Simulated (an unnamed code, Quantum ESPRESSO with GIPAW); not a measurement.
# 19F and 137Ba NMR of BaF2 (Frankdicksonite), calculated

Wanted: NMR shieldings for each site of BaF2 (Frankdicksonite).

What was measured: 19F isotropic shift -14.3 ppm, in “NMR parameters in alkali, alkaline earth and rare earth fluorides from first principle calculations” (2011; arXiv:1105.1645). Shifts are on the scales named with the reference lines below.

Main program and level: Quantum ESPRESSO with GIPAW 8.0dev (patched build); DFT, PBE, plane-wave PAW (pslibrary 1.0.0 recipes), scalar-relativistic, GIPAW; a patched development version of the program.

## Step 1: The starting structure

Symmetry: Fm-3m, No. 225, cubic system. Conventional cell: a = 6.200 Å, b = 6.200 Å, c = 6.200 Å, α = 90.00°, β = 90.00°, γ = 90.00°. Ba has 8 F at 2.68 Å nearest. Nearest to F lie 4 Ba at 2.68 Å. Farther neighbours and most contacts between anions are not listed.

The cell is an entry of the Crystallography Open Database.

## Step 2: The SCF step

First the ground state. The response equations take the occupied wavefunctions as exact, so conv_thr is set much tighter than for an energy. No empty states are asked for: the response is solved without them. The mesh has a spacing of 0.36 Å⁻¹ at most. The PAW files were made with ld1.x from the pslibrary 1.0.0 recipes, with GIPAW reconstruction switched on (the recipe of F slightly mended, as the packaged one fails to give a sound file).

Input file run_scf.py:

```python
from ase import Atoms
from ase.calculators.espresso import Espresso, EspressoProfile

atoms = Atoms(
    ['Ba', 'F', 'F'],
    cell=[
        [0.00000000, 3.10005000, 3.10005000],
        [3.10005000, 0.00000000, 3.10005000],
        [3.10005000, 3.10005000, 0.00000000],
    ],
    scaled_positions=[
        [0.00000000, 0.00000000, 0.00000000],
        [0.75000000, 0.75000000, 0.75000000],
        [0.25000000, 0.25000000, 0.25000000],
    ],
    pbc=True,
)
atoms.calc = Espresso(
    profile=EspressoProfile(command='mpirun -np 4 pw.x -nk 4', pseudo_dir='./'),
    pseudopotentials={
        'Ba': 'Ba.pbe-spn-kjpaw_psl.1.0.0-gipaw.UPF',
        'F': 'F.pbe-n-kjpaw_psl.1.0.0-gipaw.UPF',
    },
    input_data={
        'control': {'calculation': 'scf', 'prefix': 'x', 'outdir': './tmp/'},
        'system': {'ecutwfc': 55, 'ecutrho': 330, 'nbnd': 12},
        'electrons': {'conv_thr': 1.0e-10, 'mixing_beta': 0.7, 'electron_maxstep': 100},
    },
    kpts=(5, 5, 5),
    koffset=(0, 0, 0),
)
print('energy', atoms.get_potential_energy(), 'eV')
```

ASE writes espresso.pwi from it and starts pw.x, whose log goes to espresso.pwo.

Input file espresso.pwi:

```
&CONTROL
   calculation      = 'scf'
   outdir           = './tmp/'
   prefix           = 'x'
   pseudo_dir       = './'
/
&SYSTEM
   nbnd             = 12
   ecutwfc          = 55
   ecutrho          = 330
   ntyp             = 2
   nat              = 3
   ibrav            = 0
/
&ELECTRONS
   electron_maxstep = 100
   conv_thr         = 1e-10
   mixing_beta      = 0.7
/
&IONS
/
&CELL
/
&FCP
/
&RISM
/
ATOMIC_SPECIES
Ba 137.327 Ba.pbe-spn-kjpaw_psl.1.0.0-gipaw.UPF
F 18.998403163 F.pbe-n-kjpaw_psl.1.0.0-gipaw.UPF

K_POINTS automatic
5 5 5  0 0 0

CELL_PARAMETERS angstrom
0.00000000000000 3.10005000000000 3.10005000000000
3.10005000000000 0.00000000000000 3.10005000000000
3.10005000000000 3.10005000000000 0.00000000000000

ATOMIC_POSITIONS angstrom
Ba 0.0000000000 0.0000000000 0.0000000000  
F 4.6500750000 4.6500750000 4.6500750000  
F 1.5500250000 1.5500250000 1.5500250000
```

On the command line:

```console
$ python run_scf.py
```

The program printed:

```text
Warning: card &CELL ignored
Warning: card &FCP ignored
Warning: card &RISM ignored
[...]
as large as its charge; the limit is 4.5
     Functions over the limit replaced by smooth ones with the moment of the charge, as mend_augmentation asks: 4
     This moves results (see INPUT_PW). Waves and levels in the save fit builds from 8.0dev_s219 on
     using ibrav=0 with symmetry is DISCOURAGED, use correct ibrav instead

     bravais-lattice index     =            0
     lattice parameter (alat)  =       8.2848  a.u.
     unit-cell volume          =     402.0987 (a.u.)^3
     number of atoms/cell      =            3
     number of atomic types    =            2
     number of electrons       =        24.00
     number of Kohn-Sham states=           12
     kinetic-energy cutoff     =      55.0000  Ry
     charge density cutoff     =     330.0000  Ry
     scf convergence threshold =      1.0E-10
     mixing beta               =       0.7000
     number of iterations used =            8  plain     mixing
     Exchange-correlation= SLA-PW-PBX-PBC
                           (   1   4   3   4   0   0   0)
[...]
Ba               10.00   137.32700     Ba( 1.00)
     F                 7.00    18.99840     F ( 1.00)

     48 Sym. Ops., with inversion, found
[...]
number of k points=    10
[...]
Dense  grid:    40821 G-vectors     FFT dimensions: (  48,  48,  48)

     Smooth grid:    22219 G-vectors     FFT dimensions: (  40,  40,  40)

     Check: negative core charge=   -0.000002

     Initial potential from superposition of free atoms

     starting charge      23.9830, renormalised to      24.0000
     Starting wfcs are   13 randomized atomic wfcs

     Self-consistent Calculation

     iteration #  1     ecut=    55.00 Ry     beta= 0.70
     Davidson diagonalization with overlap
     ethr =  1.00E-02,  avg # of iterations =  1.7

     total energy              =    -555.19392883 Ry
     estimated scf accuracy    <       0.48861000 Ry

     iteration #  2     ecut=    55.00 Ry     beta= 0.70
     Davidson diagonalization with overlap
     ethr =  2.04E-03,  avg # of iterations =  3.6

     total energy              =    -555.30620012 Ry
     estimated scf accuracy    <       0.71878070 Ry

     iteration #  3     ecut=    55.00 Ry     beta= 0.70
     Davidson diagonalization with overlap
     ethr =  2.04E-03,  avg # of iterations =  2.0

     total energy              =    -555.43843905 Ry
     estimated scf accuracy    <       0.00443977 Ry

[...]
total energy              =    -555.44373093 Ry
[...]
iteration # 14     ecut=    55.00 Ry     beta= 0.70
     Davidson diagonalization with overlap
     ethr =  6.84E-13,  avg # of iterations =  1.3

     total energy              =    -555.44373093 Ry
     estimated scf accuracy    <          1.3E-10 Ry

     iteration # 15     ecut=    55.00 Ry     beta= 0.70
     Davidson diagonalization with overlap
     ethr =  5.59E-13,  avg # of iterations =  2.0

     End of self-consistent calculation
     [one-electron energies left out]

!    total energy              =    -555.44373093 Ry
     total all-electron energy =    -16671.362149 Ry
     estimated scf accuracy    <          1.1E-11 Ry

     The total energy is the sum of the following terms:
     one-electron contribution =     -56.10863311 Ry
     hartree contribution      =      43.40115354 Ry
     xc contribution           =     -39.67152780 Ry
     ewald contribution        =    -105.76021360 Ry
     one-center paw contrib.   =    -397.30450996 Ry

     convergence has been achieved in  15 iterations
[...]
JOB DONE.
```

It took 8.6 s on 4 MPI ranks of Arm Neoverse V1, shared host; peak memory 0.44 GiB; 32 s of CPU time.

It converged in 15 cycles to an estimated accuracy of 1e-11 Ry, on 10 irreducible k-points.

## Step 3: Shieldings

A uniform field breaks periodicity, so gipaw.x applies it as a wave of small q and takes the limit. It solves for the first-order states, builds the induced current and gets the field at each nucleus by Biot–Savart; the PAW spheres add what the smooth waves miss near the nuclei. pawproj makes the reconstruction use the PAW data sets' own projectors.

Input file nmr.in:

```
&inputgipaw
  job = 'nmr'
  prefix = 'x'
  tmp_dir = './tmp/'
  restart_mode = 'from_scratch'
  verbosity = 'low'
  q_gipaw = 0.01
  spline_ps = .true.
  conv_threshold = 1.0d-14
  use_nmr_macroscopic_shape = .false.
  pawproj(1) = .true.
  pawproj(2) = .true.
/
```

On the command line:

```console
$ mpirun -np 4 gipaw.x -in nmr.in > nmr.out
```

The program printed:

```text
[banner, memory and clock lines left out]
[a note of our patched build left out]

     Parallelizing q-star over 1 images

     IMPORTANT: XC functional enforced from input :
     Exchange-correlation= PBE
                           (   1   4   3   4   0   0   0)
     Any further DFT definition will be discarded
     Please, verify this is what you really want

     In Ba.pbe-spn-kjpaw_psl.1.0.0-gipaw.UPF the largest augmentation function (projectors 4 and 5, L = 2) is 15.9 times
     as large as its charge; the limit is 4.5
     Functions over the limit replaced by smooth ones with the moment of the charge, as in the saved run: 4

     Check: negative core charge=   -0.000002
[...]
projs nearly linearly dependent: l=0  n1,n2= 1, 2  s=  0.99046270
[...]
alpha_pv=     46.1237 eV

     spline_ps is .false., expect some extrapolation errors

     q-space interpolation up to    66.00 Rydberg

     GIPAW job: nmr
     NMR macroscopic correction: no
[...]
Computing the magnetic susceptibility     isolve=0    ethr=  0.1000E-13
     Starting from scratch
     k-point #    1 of    10      pool #  1    cpu time:       0.8
[...]
End of magnetic susceptibility calculation

     f-sum rule (1st term):
           -24.1541         -0.0000         -0.0000
            -0.0000        -24.1541          0.0000
            -0.0000          0.0000        -24.1541

     f-sum rule (2nd term):
            -0.4340         -0.0000          0.0000
            -0.0000         -0.4340          0.0000
             0.0000         -0.0000         -0.4340

     f-sum rule (should be   -24.5837):
           -24.5882         -0.0000         -0.0000
            -0.0000        -24.5882          0.0000
            -0.0000          0.0000        -24.5882

[... susceptibilities left out ...]
     Contributions to the NMR chemical shifts: -------------------------------

     Macroscopic shape contribution in ppm:                    0.00
             0.0000          0.0000          0.0000
             0.0000          0.0000          0.0000
             0.0000          0.0000          0.0000

     Core contribution in ppm:

     Atom  1  Ba  pos: (  0.000000  0.000000  0.000000)  core sigma:        6129.78
     Atom  2  F   pos: (  1.060660  1.060660  1.060660)  core sigma:         306.42
     Atom  3  F   pos: (  0.353553  0.353553  0.353553)  core sigma:         306.42

     Bare contribution in ppm:

     Atom  1  Ba  pos: (  0.000000  0.000000  0.000000)  bare sigma:         105.61
[...]
Atom  2  F   pos: (  1.060660  1.060660  1.060660)  bare sigma:          60.40
[...]
Atom  3  F   pos: (  0.353553  0.353553  0.353553)  bare sigma:          60.40
[...]
Diamagnetic contribution in ppm:

     Atom  1  Ba  pos: (  0.000000  0.000000  0.000000)  dia sigma:         -38.73
[...]
Atom  2  F   pos: (  1.060660  1.060660  1.060660)  dia sigma:          42.96
[...]
Atom  3  F   pos: (  0.353553  0.353553  0.353553)  dia sigma:          42.96
[...]
Paramagnetic contribution in ppm:

     Atom  1  Ba  pos: (  0.000000  0.000000  0.000000)  para sigma:       -3300.63
[...]
Atom  2  F   pos: (  1.060660  1.060660  1.060660)  para sigma:          37.22
[...]
Atom  3  F   pos: (  0.353553  0.353553  0.353553)  para sigma:          37.22
[...]
Paramagnetic US occ-occ contribution in ppm:

     Atom  1  Ba  pos: (  0.000000  0.000000  0.000000)  para_oo sigma:         -13.09
[...]
Atom  2  F   pos: (  1.060660  1.060660  1.060660)  para_oo sigma:           1.41
[...]
Atom  3  F   pos: (  0.353553  0.353553  0.353553)  para_oo sigma:           1.41
[...]
Paramagnetic US L_R Q_R contribution in ppm:

     Atom  1  Ba  pos: (  0.000000  0.000000  0.000000)  para_lq sigma:        2386.29
[...]
Atom  2  F   pos: (  1.060660  1.060660  1.060660)  para_lq sigma:        -310.06
[...]
Atom  3  F   pos: (  0.353553  0.353553  0.353553)  para_lq sigma:        -310.06
[...]
Total NMR chemical shifts in ppm: ---------------------------------------
     (adopting the Simpson convention for anisotropy and asymmetry)-----------

     Atom  1  Ba  pos: (  0.000000  0.000000  0.000000)  Total sigma:        5269.22
          5269.2235         -0.0000         -0.0000
            -0.0000       5269.2235         -0.0000
            -0.0000         -0.0000       5269.2235

     Ba      1    anisotropy:      0.00    eta:    0.0000
[...]
Atom  2  F   pos: (  1.060660  1.060660  1.060660)  Total sigma:         138.34
           138.3438         -0.0000          0.0000
             0.0000        138.3438          0.0000
             0.0000          0.0000        138.3438

     F       2    anisotropy:     -0.00    eta:    0.0000
[...]
Atom  3  F   pos: (  0.353553  0.353553  0.353553)  Total sigma:         138.34
[... its tensor is left out ...]
```

Elapsed: 44 s, on 4 MPI ranks; peak memory 0.33 GiB.

The f-sum rule is met to 0.0045 of 24.6 (0.02 %). Converged shieldings require that this miss be small, but a small miss does not prove them. This build smooths some augmentation functions of the files as it reads them, which, it says, moves results; by how much was not measured here.

From the symmetric part of each tensor, with principal values σ11 ≤ σ22 ≤ σ33: σ_iso is their mean, the span is σ33 − σ11 and the skew 3(σ_iso − σ22)/span. (gipaw.x prints an anisotropy in another convention.)

```tsv
site	atom no.	atoms in cell	σ_iso (ppm)	span (ppm)	skew
Ba	1	1	5269	0	-
F	2	2	138.3	0.0	-
```

The macroscopic shape term is switched off. For a spherical sample the valence susceptibility of this run would add about 9 ppm to every site, a rough estimate, since the susceptibility converges slowly and lacks part of the PAW terms. Differences within the crystal don't depend on it, but shieldings of different compounds can't be compared to better than a few ppm without it.

Ba and F sit on cubic site symmetry, where the tensor must be isotropic.

How the isotropic values are made up (ppm). The core part is that of the free atom's core; bare is the current of the smooth valence states; the last two are what the PAW spheres add to the diamagnetic and the paramagnetic current:

```tsv
site	core	bare	reconstruction, dia	reconstruction, para
Ba	6129.8	105.6	-38.7	-927.4
F	306.4	60.4	43.0	-271.4
```

The quadrupolar nuclei (137Ba) sit on sites where the field gradient vanishes by symmetry, so they have no quadrupolar coupling.

## Step 4: NMR parameters by site

A shielding is counted from the bare nucleus and a shift from a reference compound, with the opposite sign. A fitted line does better than one reference, as its slope takes up part of the functional's error.

Shifts follow from reference lines fitted to measured solids with this functional and these files. 19F: δ = (71.5 − σ) / 1.404, zero at CFCl3, fitted to 6 measured values, from CdF2, KF, LiF, MgF2, NaF and ZnF2, with a scatter of 3.3 ppm r.m.s. (this compound left out) (CaF2 fall off this line, as semilocal functionals put their cations' empty d or f shells too low, and are left out), on σ without the shape term. Kinds of site that fitted badly were split off after the misses were seen, so the scatter is that of the points kept.

Covalently bonded atoms count as neighbours within 1.18 times the sum of their radii. Otherwise a cation's neighbours lie within 1.2 times its shortest bond (1.3 for large cations, each anion's radius taken off where they differ), and an anion's are the cations that count it.

```tsv
site	atom no.	atoms in cell	surroundings	bonds (Å)	δ_iso (ppm)
Ba	1	1	BaF8	2.685	-
F	2	2	bound to Ba4	2.685	-47.6
```

Simulated spectrum, 19F MAS at 40 kHz, 14.1 T (565.1 MHz), lines broadened by 2 ppm; rigid lattice, with dipolar and J couplings left out: a single narrow line at -47.6 ppm.

## Step 5: Cost against result

Each row names what was changed: another functional shows how far the paramagnetic term hangs on the exchange-correlation form; another cutoff tests the basis; another mesh tests the sampling of the zone.

Changes of σ_iso (ppm) against the run above (PBE, cutoffs 55 and 330 Ry, mesh 5×5×5, 3.5 min). Times are CPU times of pw.x and gipaw.x together, on 4 MPI ranks of Arm Neoverse V1, shared host; on a shared host they are rough. A run is marked as doubtful where the f-sum miss passes 0.015 electrons, or that much for each three atoms in larger cells (with Tl, Pb, Hg, Bi or Sn a third of that, or a mesh spacing over 0.26 Å⁻¹), or where the susceptibility is unphysically large.

```tsv
run	CPU time	f-sum miss	Ba	F
LDA	3.4 min	0.0044	-79.9	-24.5
cutoffs 40 and 320 Ry (marked)	2.8 min	0.027	+1.4	+0.6
mesh 3×3×3 (coarse on purpose)	97 s	0.0098	-9.8	-5.7
Wu-Cohen	3.4 min	0.0043	-25.8	-5.4
cutoffs 70 and 420 Ry	5.4 min	8.0e-4	+0.7	+0.2
```

The largest move is -79.9 ppm, on Ba, from LDA.

## Step 6: What goes wrong with a poor setting

One more run, with a slip of the kind that is easily made.

Input file scf.in:

```
&control
  calculation = 'scf'
  prefix = 'x'
  outdir = './tmp/'
  pseudo_dir = './'
/
&system
  ibrav = 0
  nat = 3
  ntyp = 2
  ecutwfc = 55
  ecutrho = 330
  nbnd = 12
/
&electrons
  conv_thr = 1.0d-05
  mixing_beta = 0.7
  electron_maxstep = 100
/
ATOMIC_SPECIES
  Ba 137.327 Ba.pbe-spn-kjpaw_psl.1.0.0-gipaw.UPF
  F 18.998 F.pbe-n-kjpaw_psl.1.0.0-gipaw.UPF
CELL_PARAMETERS angstrom
  0.00000000 3.10005000 3.10005000
  3.10005000 0.00000000 3.10005000
  3.10005000 3.10005000 0.00000000
ATOMIC_POSITIONS crystal
  Ba 0.00000000 0.00000000 0.00000000
  F 0.75000000 0.75000000 0.75000000
  F 0.25000000 0.25000000 0.25000000
K_POINTS automatic
  5 5 5 0 0 0
```

On the command line:

```console
$ mpirun -np 4 pw.x -nk 4 -in scf.in > scf.out
```

This SCF reached its threshold; then the response:

nmr.in is that of step 3.

On the command line:

```console
$ mpirun -np 4 gipaw.x -in nmr.in > nmr.out
```

The program printed:

```text
[banner, memory and clock lines left out]
[a note of our patched build left out]

     Parallelizing q-star over 1 images

     IMPORTANT: XC functional enforced from input :
     Exchange-correlation= PBE
                           (   1   4   3   4   0   0   0)
     Any further DFT definition will be discarded
     Please, verify this is what you really want

     In Ba.pbe-spn-kjpaw_psl.1.0.0-gipaw.UPF the largest augmentation function (projectors 4 and 5, L = 2) is 15.9 times
     as large as its charge; the limit is 4.5
     Functions over the limit replaced by smooth ones with the moment of the charge, as in the saved run: 4

     Check: negative core charge=   -0.000002
[...]
projs nearly linearly dependent: l=0  n1,n2= 1, 2  s=  0.99046270
[...]
alpha_pv=     46.1671 eV

     spline_ps is .false., expect some extrapolation errors

     q-space interpolation up to    66.00 Rydberg

     GIPAW job: nmr
     NMR macroscopic correction: no
[...]
Computing the magnetic susceptibility     isolve=0    ethr=  0.1000E-13
[...]
Atom  2  F   pos: (  1.060660  1.060660  1.060660)  para_oo sigma:           1.41
[...]
Atom  3  F   pos: (  0.353553  0.353553  0.353553)  para_oo sigma:           1.41
[...]
Paramagnetic US L_R Q_R contribution in ppm:

     Atom  1  Ba  pos: (  0.000000  0.000000  0.000000)  para_lq sigma:        2385.74
[...]
Atom  2  F   pos: (  1.060660  1.060660  1.060660)  para_lq sigma:        -309.99
[...]
Atom  3  F   pos: (  0.353553  0.353553  0.353553)  para_lq sigma:        -309.99
[...]
Total NMR chemical shifts in ppm: ---------------------------------------
     (adopting the Simpson convention for anisotropy and asymmetry)-----------

     Atom  1  Ba  pos: (  0.000000  0.000000  0.000000)  Total sigma:        5270.93
[...]
Ba      1    anisotropy:      0.00    eta:    0.0000
[...]
Atom  2  F   pos: (  1.060660  1.060660  1.060660)  Total sigma:         138.00
[...]
F       2    anisotropy:      0.00    eta:    0.0000
[...]
Atom  3  F   pos: (  0.353553  0.353553  0.353553)  Total sigma:         138.00
[...]
```

Wall time 45 s (4 MPI ranks); peak memory 0.33 GiB.

The run ends without an error, but the fault (a loose SCF threshold) moves σ_iso of Ba by +1.7 ppm (both without the shape term); the f-sum rule is missed by 0.014 electrons. Its numbers are not to be used. Errors of the ground-state wavefunctions pass into the induced current.

## Step 7: Calculated and measured

```tsv
quantity	site	measured	calculated	difference
19F isotropic shift (ppm)	F	-14.3	-47.6	-33.3
```

## Step 8: What came out

| Quantity | Value |
| --- | --- |
| 19F shift | -47.6 ppm |
| 137Ba shielding without shape term | 5269 ppm |

**Reading.** 19F has one site (bound to Ba4), with isotropic shift -47.6 ppm. Verdict on the shifts: 19F poor, missed by 33.4 ppm at most, 10.2 times the scatter of its line. Going to cutoffs 70 and 420 Ry changes no isotropic shielding by more than 0.70 ppm, so the main run is converged in that respect. A finer mesh was not carried through on these files. The cheaper run with mesh 3×3×3 takes about 45 % of the time and is off by 5.7 ppm on F, and by 9.8 ppm at most. The largest change with the functional is 79.9 ppm in absolute shielding; part of that drops out once each functional has its own reference line. Spin-orbit coupling is missing, which matters for Ba. The scalar-relativistic files are used with non-relativistic response operators, which weighs most on the heavy atoms' own shieldings. The reference line is applied to F outside the kinds of site or the range that it was fitted on, so that the measured shift can be met; the miss may be far above the line's scatter. This build of gipaw.x prints that it is not audited and that its numbers are no references by themselves. It also reports spline_ps as false although the input sets it; why was not traced.

[Banner, clock, file and message-heading lines were taken out of the pw.x and gipaw.x logs.]

[Logs are printed without paths, hosts, clocks, repeated set-up lines and the standing remarks that a program may print on its own settings, such as how far it seeks lower states.]

[Hosts, paths, dates, database ids (printed as entryN), source tags and the programs' standing remarks are cut or masked in the printed files.]

[Where no reference line passes its bar on scatter, no shift is given, so a measured shift of this compound may stand uncompared.]
